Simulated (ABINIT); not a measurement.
# A GW chain in ABINIT: AlAs (F-43m)

Aim: the G0W0 gap of AlAs (F-43m) on LDA, step by step.

Program: ABINIT 10.8.3. Level of theory: LDA and many-body steps on it, plane waves. Results are calculated unless marked as measured.

**What was measured.**

- Gap 3.018 eV: lowest direct gap at Gamma; earlier measurement quoted from literature, technique not stated; 300 K; bulk crystal (pure AlAs, literature value used as model input) (quoted in “Simultaneous Measurement of Mid-Infrared Refractive Indices in Thin-Film Heterostructures: Methodology and Results for GaAs/AlGaAs”, 2023, arxiv:2301.08293).

## (1) Starting point

The structure is cubic, space group F-43m (No. 216). The conventional cell has a = 5.661 Å, b = 5.661 Å, c = 5.661 Å, α = 90.00°, β = 90.00°, γ = 90.00°. Nearest to Al lie 4 As at 2.45 Å. Nearest to As lie 4 Al at 2.45 Å. Farther neighbours are not listed.

The cell and positions come from the Crystallography Open Database and are kept as given unless a step says otherwise.

## (2) Ground state

This step: ABINIT 10.8.3; DFT, LDA, plane waves, norm-conserving pseudopotentials.

The ground-state density comes first.

The input, run.abi:

```
acell 3*1.0 Angstrom
rprim 
  0.000000000000 2.830400000000 2.830400000000
  2.830400000000 0.000000000000 2.830400000000
  2.830400000000 2.830400000000 -0.000000000000
ntypat 2
znucl 13 33
natom 2
typat 1 2
xred 
  0.000000000000 0.000000000000 0.000000000000
  0.250000000000 0.250000000000 0.250000000000
pp_dirpath "pseudos"
pseudos "Al.upf, As.upf"
ecut 34
ngkpt 6 6 6
nshiftk 1
shiftk 0 0 0
kptopt 1
chksymbreak 0
nband 14
occopt 1
tolvrs 1e-10
nstep 60
prtwf 0
optforces 0
optstress 0
indata_prefix "in"
outdata_prefix "out"
tmpdata_prefix "tmp"
```

On the command line:

```
OMP_NUM_THREADS=1 mpirun -n 4 abinit run.abi > log
```

Numbers of over 12 decimals in the logs are rounded to 6 here.

The log of the run:

```text
.Version 10.8.3 of ABINIT. v10.8.2 released Aug 2026.

 Symmetries : space group F-4 3 m (#216); Bravais cF (face-center cubic)
================================================================================
 Values of the parameters that define the memory need of the present run
     intxc =       0    ionmov =       0      iscf =       7    lmnmax =       6
     lnmax =       6     mgfft =      40  mpssoang =       3    mqgrid =    3001
     natom =       2  nloc_mem =       1    nspden =       1   nspinor =       1
    nsppol =       1      nsym =      24    n1xccc =    2501    ntypat =       2
    occopt =       1   xclevel =       1
-    mband =          14        mffmem =           1         mkmem =           4
       mpw =        2909          nfft =       64000          nkpt =          16
================================================================================
  Rough estimation (10% accuracy) of disk space for files :
================================================================================

--------------------------------------------------------------------------------
------------- Echo of variables that govern the present computation ------------
--------------------------------------------------------------------------------
 -outvars: echo values of preprocessed input variables --------
            acell      1.8897261259E+00  1.8897261259E+00  1.8897261259E+00 Bohr

      chksymbreak           0
             ecut      3.40000000E+01 Hartree
-          fftalg         312

              ixc       -1012
              kpt      0.00000000E+00  0.00000000E+00  0.00000000E+00
                       1.66666667E-01  0.00000000E+00  0.00000000E+00
                       3.33333333E-01  0.00000000E+00  0.00000000E+00
                       5.00000000E-01  0.00000000E+00  0.00000000E+00
                       1.66666667E-01  1.66666667E-01  0.00000000E+00
                       3.33333333E-01  1.66666667E-01  0.00000000E+00
                       5.00000000E-01  1.66666667E-01  0.00000000E+00
                      -3.33333333E-01  1.66666667E-01  0.00000000E+00
                      -1.66666667E-01  1.66666667E-01  0.00000000E+00
   [... 5 further rows ...]
                      -3.33333333E-01  3.33333333E-01  1.66666667E-01
                      -3.33333333E-01  5.00000000E-01  1.66666667E-01
         kptrlatt        6    0    0      0    6    0      0    0    6
          kptrlen      4.53850618E+01
P           mkmem           4
            natom           2
            nband          14
            ngfft          40      40      40
             nkpt          16
            nstep          60
             nsym          24
           ntypat           2
              occ      2.000000  2.000000  2.000000  2.000000  2.000000  2.000000
                       2.000000  2.000000  2.000000  0.000000  0.000000  0.000000
                       0.000000  0.000000
        optforces           0
        optstress           0
            prtwf           0
            rprim      0.0000000000E+00  2.8304000000E+00  2.8304000000E+00
[...]
spgroup         216

           tolvrs      1.00000000E-10

             xred      0.0000000000E+00  0.0000000000E+00  0.0000000000E+00
[...]
znucl       13.00000   33.00000

================================================================================

 chkinp: Checking input parameters for consistency.

================================================================================
== DATASET  1 ==================================================================
-   mpi_nproc: 4, omp_nthreads: 1 (-1 if OMP is not activated)

--- !DatasetInfo
iteration_state: {dtset: 1, }
dimensions: {natom: 2, nkpt: 16, mband: 14, nsppol: 1, nspinor: 1, nspden: 1, mpw: 2909, }
cutoff_energies: {ecut:  34.0, pawecutdg:  -1.0, }
electrons: {nelect:   1.80000000E+01, charge:   0.00000000E+00, occopt:   1.00000000E+00, tsmear:   1.00000000E-02, }

 Real(R)+Recip(G) space primitive vectors, cartesian coordinates (Bohr,Bohr^-1):
 R(1)=  0.0000000  5.3486808  5.3486808  G(1)= -0.0934810  0.0934810  0.0934810
 R(2)=  5.3486808  0.0000000  5.3486808  G(2)=  0.0934810 -0.0934810  0.0934810
 R(3)=  5.3486808  5.3486808  0.0000000  G(3)=  0.0934810  0.0934810 -0.0934810
 Unit cell volume ucvol=  3.0603426E+02 bohr^3
 Angles (23,13,12)=  6.00000000E+01  6.00000000E+01  6.00000000E+01 degrees

 getcut: wavevector=  0.0000  0.0000  0.0000  ngfft=  40  40  40
         ecut(hartree)=     34.000   => boxcut(ratio)=   2.01462

--- Pseudopotential description ------------------------------------------------
- Al Generated using ONCVPSP code by D. R. Hamann
- 13.00000   3.00000  180309                  znucl, zion, pspdat
12 -1012 2 -1 1854                            pspcod,pspxc,lmax,lloc,mmax
     nproj     2     2     2
  pspatm : epsatm=    0.57439143
         --- l  ekb(1:nproj) -->
[...]
pspatm: atomic psp has been read  and splines computed

- As Generated using ONCVPSP code by D. R. Hamann
- 33.00000  15.00000  180309                  znucl, zion, pspdat
12 -1012 2 -1 1326                            pspcod,pspxc,lmax,lloc,mmax
     nproj     2     2     2
  pspatm : epsatm=   28.05037194
         --- l  ekb(1:nproj) -->
[...]
2   -9.901684   -4.018623
 pspatm: atomic psp has been read  and splines computed

   5.15245741E+02                                ecore*ucvol(ha*bohr**3)
--------------------------------------------------------------------------------

_setup2: Arith. and geom. avg. npw (full set) are    2900.005    2899.988

================================================================================

--- !BeginCycle
iteration_state: {dtset: 1, }
solver: {iscf: 7, nstep: 60, nline: 4, wfoptalg: 0, }
tolerances: {tolvrs: 1.00E-10, }

     iter   Etot(hartree)      deltaE(h)  residm     vres2
 ETOT  1  -107.46170568116    -1.075E+02 1.423E+00 2.177E+01
 ETOT  2  -108.35627685261    -8.946E-01 5.245E-02 3.720E+01
 ETOT  3  -108.36269989926    -6.423E-03 8.683E-03 6.991E+00
 ETOT  4  -108.36414795227    -1.448E-03 4.280E-03 2.029E-02
 ETOT  5  -108.36415183941    -3.887E-06 3.374E-03 2.601E-03
 ETOT  6  -108.36415220582    -3.664E-07 1.154E-03 6.093E-04
 ETOT  7  -108.36415231861    -1.128E-07 1.252E-03 8.411E-06
 ETOT  8  -108.36415232017    -1.560E-09 2.823E-04 3.489E-08
 ETOT  9  -108.36415232018    -1.322E-11 2.588E-04 1.782E-10
 ETOT 10  -108.36415232018     1.847E-12 5.482E-05 4.197E-13

 At SCF step   10       vres2   =  4.20E-13 < tolvrs=  1.00E-10 =>converged.

--- !ResultsGS
iteration_state: {dtset: 1, }
comment   : Summary of ground state results
lattice_vectors:
- [  0.0000000,   5.3486808,   5.3486808, ]
- [  5.3486808,   0.0000000,   5.3486808, ]
- [  5.3486808,   5.3486808,  -0.0000000, ]
lattice_lengths: [   7.56418,    7.56418,    7.56418, ]
lattice_angles: [ 60.000,  60.000,  60.000, ] # degrees, (23, 13, 12)
lattice_volume:   3.0603426E+02
convergence: {deltae:  1.847E-12, res2:  4.197E-13, residm:  5.482E-05, diffor:  0.000E+00, }
etotal    :  -1.08364152E+02
entropy   :   0.00000000E+00
fermie    :   1.36295806E-01
cartesian_stress_tensor: null
pressure_GPa: null
xred      :
- [  0.0000E+00,   0.0000E+00,   0.0000E+00, Al]
- [  2.5000E-01,   2.5000E-01,   2.5000E-01, As]
cartesian_forces: null
force_length_stats: {min: null, max: null, mean: null, }

 Integrated electronic density in atomic spheres:
 ------------------------------------------------
 Atom  Sphere_radius  Integrated_density
    1        2.00000          0.89766213
    2        2.00000         12.43672547
================================================================================

 ----iterations are completed or convergence reached----

 Mean square residual over all n,k,spin=   37.836E-08; max=  54.819E-06
 reduced coordinates (array xred) for    2 atoms
       0.000000000000      0.000000000000      0.000000000000
       0.250000000000      0.250000000000      0.250000000000
 rms dE/dt=  0.0000E+00; max dE/dt=  0.0000E+00; dE/dt below (all hartree)
    1       0.000000000000      0.000000000000      0.000000000000
    2       0.000000000000      0.000000000000      0.000000000000

 cartesian coordinates (angstrom) at end:
    1      0.000000     0.000000     0.000000
    2      1.415200     1.415200     1.415200
 length scales=  1.889726125908  1.889726125908  1.889726125908 bohr
              =  1.000000000000  1.000000000000  1.000000000000 angstroms
 prteigrs : about to open file out_EIG
 Fermi (or HOMO) energy (hartree) =   0.13630   Average Vxc (hartree)=  -0.35131
 Eigenvalues (hartree) for nkpt=  16  k points:
 kpt#   1, nband= 14, wtk=  0.00463, kpt=  0.0000  0.0000  0.0000 (reduced coord)
  -1.13540   -1.13540   -1.13540   -1.13497   -1.13497   -0.30167    0.13630    0.13630
   0.13630    0.20372    0.29299    0.29299    0.29299    0.45382
 prteigrs : prtvol=0 or 1, do not print more k-points.

--- !EnergyTerms
iteration_state     : {dtset: 1, }
comment             : Components of total free energy in Hartree
kinetic             :  7.68045995159480E+01
hartree             :  3.74650109435325E+01
xc                  : -2.44878598187595E+01
Ewald energy        : -5.35193629854688E+01
psp_core            :  1.68362112340725E+00
local_psp           : -9.59838251924777E+01
non_local_psp       : -5.03263359063583E+01
total_energy        : -1.08364152320177E+02
total_energy_eV     : -2.94873880400264E+03
band_energy         : -1.16408671593744E+01

== END DATASET(S) ==============================================================
================================================================================

 -outvars: echo values of variables after computation  --------
           etotal     -1.0836415232E+02
            nband          14
             nkpt          16
          spgroup         216
 [... the other variables as echoed above ...]

 Calculation completed.
```

Wall time 7 s (4 MPI ranks of Arm Neoverse V2, shared host); peak memory 0.29 GiB.

Numbers from this step:

* total energy: -2948.7388 eV
* gap: 1.351 eV
* k of the valence top: 0, 0, 0
* k of the conduction bottom: 0.5, 0.5, 0
* least direct gap: 1.835 eV

The gap is indirect, with the least direct gap 0.48 eV higher.

(Continued in part 2 of 3.)

[Paths, hosts, dates, memory and timing lines, banners, echoed tables and standing remarks are left out of the program output.]

[Logs are printed without paths, hosts, clocks, repeated set-up lines and the standing remarks that a program may print on its own settings, such as how far it seeks lower states.]

[Runs of the session that timed out or met a known fault of the program may be left out.]

[Hosts, paths, dates, database ids (printed as entryN), source tags and the programs' standing remarks are cut or masked in the printed files.]

[G0W0 gaps are taken among the corrected bands and points alone; a level outside them can change the order at an edge.]

[Where the unnamed code stands beside ABINIT at settings called matched, ABINIT's density can come from a denser mesh and the files from another edition; pairs whose starting gaps differed by over 0.03 eV were left out, so agreement reads better than it is.]
